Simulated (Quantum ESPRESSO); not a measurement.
## InP: electronic free energy of the static lattice less the lowest against volume, fitted and tested on a withheld row

The database entry behind the starting cell differs from later determinations by our own check (0.1 to 0.3 % short, probably kX units), so it need not match the best structure at ambient conditions.

System: InP, 1 In and 1 P in the cell, space group F-43m. From the study “InP (F-43m): modes at Γ and the response to a field”.

Method: DFT LDA, scalar-relativistic, plane waves, PseudoDojo norm-conserving pseudopotentials (Quantum ESPRESSO 7.5). Settings shared by all rows: cutoff 77 Ry, 12×12×12 k-mesh, fixed occupations, SCF threshold 1.00e-12 Ry.

Each row is one run; the cell is scaled evenly and the fractional positions agree within 0.0002.

The table, with one value held back (times on 4 MPI ranks of Arm Neoverse V1, shared host):

```
volume (Å³/atom)  electronic free energy of the static lattice less the lowest (meV/atom)  time
          23.194                                                                    22.28  18 s
          23.934                                                                     5.28  19 s
          24.674                                                                     0.00  19 s
          25.415                                                                        ?  19 s
          26.155                                                                    17.60  21 s
```

What electronic free energy of the static lattice less the lowest should the row at volume = 25.415 Å³/atom hold? Fit a suitable law to the other rows.

**Law.** Energy against volume follows the Birch–Murnaghan form, which is a polynomial in the Eulerian strain: second order (which fixes B′ at 4), a parabola in t = (V/24.674)^(−2/3) − 1. In symbols, E = c0 + c1 t + c2 t², with electronic free energy of the static lattice less the lowest in meV/atom.

**Fit.** Least squares on 4 rows gives c0 = -0.045688, c1 = 8.6523 and c2 = 12379.3.

```
volume (Å³/atom)          t  computed     fit  computed − fit
          23.194     0.0421     22.28  22.259           0.021
          23.934   0.020507      5.28   5.338          -0.058
          24.674          0      0.00  -0.046           0.046
          26.155  -0.038115     17.60  17.608          -0.008
```

The slope vanishes at t = -3.49e-4, so the minimum lies at V = 24.674 × (1 + t)^(−3/2) = 24.69 Å³/atom. There B = V d²E/dV² = (4/9)(1 + t)² (d²E/dt²) / V = 71.4 GPa.

**Prediction.** At volume = 25.415 Å³/atom, t = -0.019533, so the law predicts 4.508 meV/atom. The computed value is 4.62 meV/atom, 0.112 above the prediction. The row lies between fitted rows, so this is an interpolation.

[Host names and launcher messages were left out of these logs when they were recorded.]

[Logs are printed without paths, hosts, clocks, repeated set-up lines and the standing remarks that a program may print on its own settings, such as how far it seeks lower states.]

[Hosts, paths, dates, database ids (printed as entryN), source tags and the programs' standing remarks are cut or masked in the printed files.]
